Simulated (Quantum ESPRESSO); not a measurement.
# BeS (F-43m): a volume series of phonon spectra, part 3 of 9

Which modes of BeS drive its thermal expansion?

What experiment has found for this phase:
- heat capacity C_P per formula unit 34.2 J/mol/K and bulk modulus 105 GPa near room temperature (given in “High-Throughput Prediction of Finite-Temperature Properties using the Quasi-Harmonic Approximation”, 2016, arXiv:1603.06924)

Quantum ESPRESSO 7.5; DFT PBE+D3(BJ), scalar-relativistic, plane waves, GBRV ultrasoft pseudopotentials.

So far. Step 2 (Probe on a coarse mesh): The start is under -1.9 GPa at this level and looks like an insulator or semiconductor on this mesh. Step 3 (Relaxation): After the last step pw.x solved the final cell once more on a basis chosen for it, which moves the energy without moving the atoms.

The database entry behind the starting cell differs from later determinations by our own check (0.1 to 0.3 % short, probably kX units), so it need not match the best structure at ambient conditions.

### 4. Self-consistent run

A tight ground state at this cell gives the energy of this member; its pressure is the stress at this cutoff, which can carry an offset from the finite basis.

File scf.in:

```
 &control
    calculation='scf',
    prefix='x',
    outdir='./tmp',
    pseudo_dir='./pseudo',
    tprnfor=.true.,
    tstress=.true.,
 /
 &system
    ibrav=0,
    nat=2,
    ntyp=2,
    ecutwfc=45.0,
    ecutrho=270.0,
    occupations='fixed',
    nbnd=7,
    vdw_corr='grimme-d3',
    dftd3_version=4,
    dftd3_threebody=.false.,
 /
 &electrons
    conv_thr=1.0d-12,
    mixing_beta=0.7,
    electron_maxstep=100,
 /
ATOMIC_SPECIES
 Be      9.0122  Be.upf
 S      32.0600  S.upf
CELL_PARAMETERS angstrom
     0.000000000    2.408623482    2.408623482
     2.408623482    0.000000000    2.408623482
     2.408623482    2.408623482    0.000000000
ATOMIC_POSITIONS crystal
 Be     0.000000000   0.000000000   0.000000000
 S      0.250000000   0.250000000   0.250000000
K_POINTS automatic
 8 8 8 0 0 0
```

Command:

```sh
$ OMP_NUM_THREADS=1 mpirun -n 8 pw.x -nk 8 -in scf.in > scf.out
```

The program printed:

```text
[banner, memory and clock lines left out]
Program PWSCF v.7.5

     Message from routine setup:
     using ibrav=0 with symmetry is DISCOURAGED, use correct ibrav instead

     G-vector sticks info

     bravais-lattice index     =            0
     lattice parameter (alat)  =       6.4370  a.u.
     unit-cell volume          =     188.5964 (a.u.)^3
     number of atoms/cell      =            2
     number of atomic types    =            2
     number of electrons       =        10.00
     number of Kohn-Sham states=            7
     kinetic-energy cutoff     =      45.0000  Ry
     charge density cutoff     =     270.0000  Ry
     scf convergence threshold =      1.0E-12
     mixing beta               =       0.7000
     number of iterations used =            8  plain     mixing
     Exchange-correlation=  SLA  PW   PBX  PBC
                           (   1   4   3   4   0   0   0)

     celldm(1)=   6.436989  celldm(2)=   0.000000  celldm(3)=   0.000000
     celldm(4)=   0.000000  celldm(5)=   0.000000  celldm(6)=   0.000000

     crystal axes: (cart. coord. in units of alat)
               a(1) = (   0.000000   0.707107   0.707107 )
               a(2) = (   0.707107   0.000000   0.707107 )
               a(3) = (   0.707107   0.707107   0.000000 )

     reciprocal axes: (cart. coord. in units 2 pi/alat)
               b(1) = ( -0.707107  0.707107  0.707107 )
               b(2) = (  0.707107 -0.707107  0.707107 )
               b(3) = (  0.707107  0.707107 -0.707107 )

     PseudoPot. # 1 for Be read from file:
     ./pseudo/Be.upf
     Pseudo is Ultrasoft, Zval =  4.0
     Using radial grid of  769 points,  6 beta functions with:
                l(1) =   0
                l(2) =   0
                l(3) =   0
                l(4) =   1
                l(5) =   1
                l(6) =   2
     Q(r) pseudized with 10 coefficients,  rinner =    1.000   1.000   1.000
                                                       1.000   1.000

     PseudoPot. # 2 for S  read from file:
     ./pseudo/S.upf
     Pseudo is Ultrasoft + core correction, Zval =  6.0
     Using radial grid of  907 points,  6 beta functions with:
                l(1) =   0
                l(2) =   0
                l(3) =   1
                l(4) =   1
                l(5) =   2
                l(6) =   2
     Q(r) pseudized with  8 coefficients,  rinner =    1.300   1.300   1.300
                                                       1.300   1.300

     atomic species   valence    mass     pseudopotential
     Be                4.00     9.01220     Be( 1.00)
     S                 6.00    32.06000     S ( 1.00)

     24 Sym. Ops. (no inversion) found

   Cartesian axes

     site n.     atom                  positions (alat units)
         1        Be     tau(   1) = (   0.0000000   0.0000000   0.0000000  )
         2        S      tau(   2) = (   0.3535534   0.3535534   0.3535534  )

     DFT-D3 Dispersion Correction (no 3-body):
       Reference C6 values for interpolation:

         atom   Coordination number   C6
         Be         0.000           514.97
         Be         0.981           271.69
         Be         1.970           110.27
         S          0.000           268.01
         S          0.995           261.99
         S          1.990           251.62

       Values used:

         atom   Coordination number  R0_AB[au]  C6      C8
         Be         4.170            2.927    110.27   4913.22
         S          4.463            3.128    251.62  12327.25

         Molecular C6 ( Ry / a.u.^6 ) =       690.68

     number of k points=    29
                       cart. coord. in units 2pi/alat
        k(    1) = (   0.0000000   0.0000000   0.0000000), wk =   0.0039062
        k(    2) = (   0.0883883   0.0883883  -0.0883883), wk =   0.0312500
        k(    3) = (   0.1767767   0.1767767  -0.1767767), wk =   0.0312500
        k(    4) = (   0.2651650   0.2651650  -0.2651650), wk =   0.0312500
        k(    5) = (  -0.3535534  -0.3535534   0.3535534), wk =   0.0156250
        k(    6) = (   0.1767767   0.0000000   0.0000000), wk =   0.0234375
        k(    7) = (   0.2651650   0.0883883  -0.0883883), wk =   0.0937500
        k(    8) = (   0.3535534   0.1767767  -0.1767767), wk =   0.0937500
        k(    9) = (  -0.2651650  -0.4419417   0.4419417), wk =   0.0937500
        k(   10) = (  -0.1767767  -0.3535534   0.3535534), wk =   0.0937500
        k(   11) = (  -0.0883883  -0.2651650   0.2651650), wk =   0.0937500
        k(   12) = (   0.0000000  -0.1767767   0.1767767), wk =   0.0468750
        k(   13) = (   0.3535534   0.0000000   0.0000000), wk =   0.0234375
        k(   14) = (   0.4419417   0.0883883  -0.0883883), wk =   0.0937500
        k(   15) = (  -0.1767767  -0.5303301   0.5303301), wk =   0.0937500
        k(   16) = (  -0.0883883  -0.4419417   0.4419417), wk =   0.0937500
[...]
k(   22) = (   0.3535534   0.1767767   0.0000000), wk =   0.0937500
        k(   23) = (  -0.2651650  -0.4419417   0.6187184), wk =   0.1875000
        k(   24) = (  -0.1767767  -0.3535534   0.5303301), wk =   0.0937500
        k(   25) = (  -0.1767767  -0.5303301   0.7071068), wk =   0.0937500
        k(   26) = (  -0.0883883  -0.4419417   0.6187184), wk =   0.1875000
        k(   27) = (   0.0000000  -0.3535534   0.5303301), wk =   0.0937500
        k(   28) = (  -0.7071068   0.1767767  -0.0000000), wk =   0.0468750
        k(   29) = (  -0.7071068   0.3535534   0.0000000), wk =   0.0234375

     Dense  grid:    14163 G-vectors     FFT dimensions: (  36,  36,  36)

     Smooth grid:     7727 G-vectors     FFT dimensions: (  27,  27,  27)

     Initial potential from superposition of free atoms

     starting charge       9.9998, renormalised to      10.0000
     Starting wfcs are    9 randomized atomic wfcs

     per-process dynamical memory:    23.0 Mb

     Self-consistent Calculation

     iteration #  1     ecut=    45.00 Ry     beta= 0.70
     Davidson diagonalization with overlap
     ethr =  1.00E-02,  avg # of iterations =  3.7

     Threshold (ethr) on eigenvalues was too large:
     Diagonalizing with lowered threshold

     Davidson diagonalization with overlap
     ethr =  4.35E-04,  avg # of iterations =  2.0

     total energy              =     -52.54224902 Ry
     estimated scf accuracy    <       0.04487213 Ry

     iteration #  2     ecut=    45.00 Ry     beta= 0.70
     Davidson diagonalization with overlap
     ethr =  4.49E-04,  avg # of iterations =  1.9

     total energy              =     -52.54605267 Ry
     estimated scf accuracy    <       0.00227705 Ry

     iteration #  3     ecut=    45.00 Ry     beta= 0.70
     Davidson diagonalization with overlap
     ethr =  2.28E-05,  avg # of iterations =  4.6

     total energy              =     -52.54639758 Ry
     estimated scf accuracy    <       0.00011449 Ry

     iteration #  4     ecut=    45.00 Ry     beta= 0.70
     Davidson diagonalization with overlap
     ethr =  1.14E-06,  avg # of iterations =  5.2

     total energy              =     -52.54643306 Ry
     estimated scf accuracy    <       0.00000640 Ry

     iteration #  5     ecut=    45.00 Ry     beta= 0.70
     Davidson diagonalization with overlap
     ethr =  6.40E-08,  avg # of iterations =  3.7

     total energy              =     -52.54643573 Ry
     estimated scf accuracy    <       0.00000087 Ry

     iteration #  6     ecut=    45.00 Ry     beta= 0.70
     Davidson diagonalization with overlap
     ethr =  8.71E-09,  avg # of iterations =  2.8

     total energy              =     -52.54643606 Ry
     estimated scf accuracy    <       0.00000022 Ry

     iteration #  7     ecut=    45.00 Ry     beta= 0.70
     Davidson diagonalization with overlap
     ethr =  2.23E-09,  avg # of iterations =  2.1

     total energy              =     -52.54643610 Ry
     estimated scf accuracy    <          9.3E-10 Ry

     iteration #  8     ecut=    45.00 Ry     beta= 0.70
     Davidson diagonalization with overlap
     ethr =  9.29E-12,  avg # of iterations =  6.3

     total energy              =     -52.54643610 Ry
     estimated scf accuracy    <          4.0E-10 Ry

     iteration #  9     ecut=    45.00 Ry     beta= 0.70
     Davidson diagonalization with overlap
     ethr =  4.02E-12,  avg # of iterations =  2.0

     total energy              =     -52.54643610 Ry
     estimated scf accuracy    <          1.9E-11 Ry

     iteration # 10     ecut=    45.00 Ry     beta= 0.70
     Davidson diagonalization with overlap
     ethr =  1.89E-13,  avg # of iterations =  4.2

     total energy              =     -52.54643610 Ry
     estimated scf accuracy    <          5.8E-11 Ry

     iteration # 11     ecut=    45.00 Ry     beta= 0.70
     Davidson diagonalization with overlap
     ethr =  1.89E-13,  avg # of iterations =  2.0

     total energy              =     -52.54643610 Ry
     estimated scf accuracy    <          5.7E-12 Ry

     iteration # 12     ecut=    45.00 Ry     beta= 0.70
     Davidson diagonalization with overlap
     ethr =  1.00E-13,  avg # of iterations =  2.0

     End of self-consistent calculation

          k = 0.0000 0.0000 0.0000 (   941 PWs)   bands (ev):

   -92.9905  -8.0785   5.7478   5.7478   5.7478  11.4011  11.4011

          k = 0.0884 0.0884-0.0884 (   950 PWs)   bands (ev):

   -92.9905  -7.8965   4.5248   5.5423   5.5423  11.3949  11.7653

          k = 0.1768 0.1768-0.1768 (   947 PWs)   bands (ev):

   -92.9905  -7.3939   2.3788   5.1342   5.1342  11.3615  12.3154

          k = 0.2652 0.2652-0.2652 (   950 PWs)   bands (ev):

   -92.9904  -6.7515   0.5766   4.8064   4.8064  11.3182  12.3704

          k =-0.3536-0.3536 0.3536 (   960 PWs)   bands (ev):

   -92.9905  -6.4139  -0.1666   4.6869   4.6869  11.2977  12.2890

          k = 0.1768 0.0000 0.0000 (   945 PWs)   bands (ev):

   -92.9905  -7.8359   4.7746   5.1407   5.1407  10.9541  12.3757

          k = 0.2652 0.0884-0.0884 (   955 PWs)   bands (ev):

   -92.9905  -7.4390   3.0577   4.6568   4.8738  11.0544  12.6824

          k = 0.3536 0.1768-0.1768 (   964 PWs)   bands (ev):

   -92.9905  -6.8294   1.2021   4.3663   4.4018  11.3001  12.7403

          k =-0.2652-0.4419 0.4419 (   962 PWs)   bands (ev):

   -92.9905  -6.3489   0.0995   3.9777   4.3657  11.4216  12.6192

          k =-0.1768-0.3536 0.3536 (   958 PWs)   bands (ev):

   -92.9904  -6.4642   0.3435   3.7923   4.6437  11.6943  12.6212

          k =-0.0884-0.2652 0.2652 (   960 PWs)   bands (ev):

   -92.9905  -7.0447   1.7618   3.9412   5.1010  11.9429  12.5478

          k = 0.0000-0.1768 0.1768 (   953 PWs)   bands (ev):

   -92.9905  -7.6064   3.5122   4.5604   5.5122  11.7973  11.9642

          k = 0.3536 0.0000 0.0000 (   982 PWs)   bands (ev):

   -92.9905  -7.1663   2.9764   4.0899   4.0899  10.1801  12.3676

          k = 0.4419 0.0884-0.0884 (   968 PWs)   bands (ev):

   -92.9905  -6.6612   1.7564   3.5234   3.7442  10.2047  12.1550

          k =-0.1768-0.5303 0.5303 (   963 PWs)   bands (ev):

   -92.9904  -6.1711   0.7486   2.7710   3.7330  10.4666  13.5350

          k =-0.0884-0.4419 0.4419 (   965 PWs)   bands (ev):

   -92.9904  -6.0963   0.6285   2.2953   4.0543  10.9078  14.5451

          k = 0.0000-0.3536 0.3536 (   959 PWs)   bands (ev):

[...]
k = 0.5303-0.0000 0.0000 (   970 PWs)   bands (ev):

[...]
k =-0.0884-0.6187 0.6187 (   967 PWs)   bands (ev):

[...]
k = 0.0000-0.5303 0.5303 (   967 PWs)   bands (ev):

[...]
k =-0.7071 0.0000 0.0000 (   982 PWs)   bands (ev):

[...]
k = 0.3536 0.1768 0.0000 (   961 PWs)   bands (ev):

   -92.9905  -6.9824   2.1478   3.5458   4.5986  11.2775  13.0653

          k =-0.2652-0.4419 0.6187 (   960 PWs)   bands (ev):

   -92.9904  -6.4158   0.9523   3.0047   4.1125  11.7478  12.5882

          k =-0.1768-0.3536 0.5303 (   960 PWs)   bands (ev):

   -92.9904  -6.1289   0.3781   2.9118   3.8590  11.8250  12.3793

          k =-0.1768-0.5303 0.7071 (   952 PWs)   bands (ev):

   -92.9904  -6.2118   1.2171   2.7946   3.2698  10.4712  12.0300

          k =-0.0884-0.4419 0.6187 (   962 PWs)   bands (ev):

   -92.9904  -5.9085   0.9946   2.0192   3.0783  11.0973  13.3544

          k = 0.0000-0.3536 0.5303 (   962 PWs)   bands (ev):

   -92.9904  -6.0088   1.0580   1.8656   3.4822  11.6964  13.3731

          k =-0.7071 0.1768-0.0000 (   968 PWs)   bands (ev):

   -92.9904  -5.8236   0.8769   2.5415   2.6399  10.0759  11.6948

          k =-0.7071 0.3536 0.0000 (   952 PWs)   bands (ev):

   -92.9904  -5.7938   1.4230   1.7756   2.3076  12.2248  14.2628

     highest occupied, lowest unoccupied level (ev):     5.7478    8.8142

!    total energy              =     -52.54643610 Ry
     estimated scf accuracy    <          2.2E-15 Ry

     The total energy is the sum of the following terms:
     one-electron contribution =     -16.41085359 Ry
     hartree contribution      =       7.92884952 Ry
     xc contribution           =     -13.60092368 Ry
     ewald contribution        =     -30.41824841 Ry
     DFT-D3 Dispersion         =      -0.04525995 Ry

     convergence has been achieved in  12 iterations

     Forces acting on atoms (cartesian axes, Ry/au):

     atom    1 type  1   force =     0.00000000   -0.00000000   -0.00000000
     atom    2 type  2   force =    -0.00000000   -0.00000000    0.00000000

     Total force =     0.000000     Total SCF correction =     0.000000

     Computing stress (Cartesian axis) and pressure

          total   stress  (Ry/bohr**3)                   (kbar)     P=       -0.07
  -0.00000045   0.00000000   0.00000000           -0.07        0.00        0.00
   0.00000000  -0.00000045  -0.00000000            0.00       -0.07       -0.00
   0.00000000  -0.00000000  -0.00000045            0.00       -0.00       -0.07

     XML data file, charge density, pseudopotentials, collected wavefunctions
```

It took 2.4 s on 8 MPI ranks of Arm Neoverse V1, shared host; 18 s of CPU time.

On a basis chosen for the relaxed cell the pressure is -0.0070 GPa, small enough for phonons.

### 5. Ph1.000 field d3hess

File d3hess.in:

```
 &input
    prefix='x',
    outdir='./tmp',
    step=0.001,
 /
```

Command:

```sh
$ d3hess.x -in d3hess.in > d3hess.out
```

The program printed:

```text
[banner, memory and clock lines left out]
Program d3hess v.7.5

     ./tmp/x.save/

     IMPORTANT: XC functional enforced from input :
     Exchange-correlation= PBE
                           (   1   4   3   4   0   0   0)
     Any further DFT definition will be discarded
     Please, verify this is what you really want

     G-vector sticks info

     Differentiation step:           0.001000000000
     DFT-D3 version:    4
     DFT-D3 threebody: F
     Using a general (and memory consuming) algorithm for any q

 |G(force)| =   1.0681152432973821E-002  supercell gradient
 |G(force)| =   9.5039108637172841E-009  supercell gradient for atoms in the unit cell
 |G(force)| =   9.5039108637172841E-009  unit cell gradient

     Number of images for CN:    8   8   8

     Number of images for VdW:   19  19  19

     DFT-D3 dispersion forces in the unit cell:
     atom    1 type  1   force =     0.00000000    0.00000000    0.00000000
     atom    2 type  2   force =    -0.00000000   -0.00000000   -0.00000000

     Number of cells replicated along each semiaxis:   19  19  19

     Number of cells used for Hessian allocations:   19  19  19
     Number of cells in the supercell (Hessian):     59319
     Number of atoms in the supercell (Hessian):    118638
     Hessian allocation dimensions:   2135484

     Three body terms in DFT-D3 disabled for Hessian calculation
     Displacement step:    1   1  -1

 |G(force)| =   1.3405548457590372E-002  supercell gradient
 |G(force)| =   3.7003685677536268E-008  supercell gradient for atoms in the unit cell
 |G(force)| =   3.7003685677536268E-008  unit cell gradient
     Displacement step:    1   1   1

 |G(force)| =   1.3405714821746198E-002  supercell gradient
 |G(force)| =   3.0402908221994029E-008  supercell gradient for atoms in the unit cell
 |G(force)| =   3.0402908221994029E-008  unit cell gradient
 |H(unit cell)| =   6.0830101902561031E-008
     Displacement step:    1   2  -1

 |G(force)| =   1.3405548457590198E-002  supercell gradient
 |G(force)| =   3.7003685676770696E-008  supercell gradient for atoms in the unit cell
 |G(force)| =   3.7003685676770696E-008  unit cell gradient
     Displacement step:    1   2   1

 |G(force)| =   1.3405714821746404E-002  supercell gradient
 |G(force)| =   3.0402908223268470E-008  supercell gradient for atoms in the unit cell
 |G(force)| =   3.0402908223268470E-008  unit cell gradient
 |H(unit cell)| =   6.0830101902737214E-008
     Displacement step:    1   3  -1

 |G(force)| =   1.3405548457590245E-002  supercell gradient
 |G(force)| =   3.7003685677918413E-008  supercell gradient for atoms in the unit cell
 |G(force)| =   3.7003685677918413E-008  unit cell gradient
     Displacement step:    1   3   1

 |G(force)| =   1.3405714821746366E-002  supercell gradient
 |G(force)| =   3.0402908223013824E-008  supercell gradient for atoms in the unit cell
 |G(force)| =   3.0402908223013824E-008  unit cell gradient
 |H(unit cell)| =   6.0830101906311031E-008
     Displacement step:    2   1  -1

 |G(force)| =   1.0681786712196245E-002  supercell gradient
 |G(force)| =   1.1989148993837206E-007  supercell gradient for atoms in the unit cell
 |G(force)| =   1.1989148993837206E-007  unit cell gradient
     Displacement step:    2   1   1

 |G(force)| =   1.0680751223234784E-002  supercell gradient
 |G(force)| =   1.3258736751742572E-007  supercell gradient for atoms in the unit cell
 |G(force)| =   1.3258736751742572E-007  unit cell gradient
 |H(unit cell)| =   2.4614312383315040E-007
     Displacement step:    2   2  -1

 |G(force)| =   1.0681786712196151E-002  supercell gradient
 |G(force)| =   1.1989148993605558E-007  supercell gradient for atoms in the unit cell
 |G(force)| =   1.1989148993605558E-007  unit cell gradient
     Displacement step:    2   2   1

 |G(force)| =   1.0680751223234978E-002  supercell gradient
 |G(force)| =   1.3258736752799759E-007  supercell gradient for atoms in the unit cell
 |G(force)| =   1.3258736752799759E-007  unit cell gradient
 |H(unit cell)| =   2.4614312383927482E-007
     Displacement step:    2   3  -1

 |G(force)| =   1.0681786712196092E-002  supercell gradient
 |G(force)| =   1.1989148993964795E-007  supercell gradient for atoms in the unit cell
 |G(force)| =   1.1989148993964795E-007  unit cell gradient
     Displacement step:    2   3   1

 |G(force)| =   1.0680751223235065E-002  supercell gradient
 |G(force)| =   1.3258736752435601E-007  supercell gradient for atoms in the unit cell
 |G(force)| =   1.3258736752435601E-007  unit cell gradient
 |H(unit cell)| =   2.4614312384316656E-007

     Writing Hessian on file: ./tmp/x.hess
```

It took 2.3 s on 1 thread.

(Part 3 of 9 ends here.)

[Logs are printed without paths, hosts, clocks, repeated set-up lines and the standing remarks that a program may print on its own settings, such as how far it seeks lower states.]

[Hosts, paths, dates, database ids (printed as entryN), source tags and the programs' standing remarks are cut or masked in the printed files.]

[A step with changed settings may run another functional than the one named; its input shows which.]

[Of the runs on displaced cells, only some may be shown.]
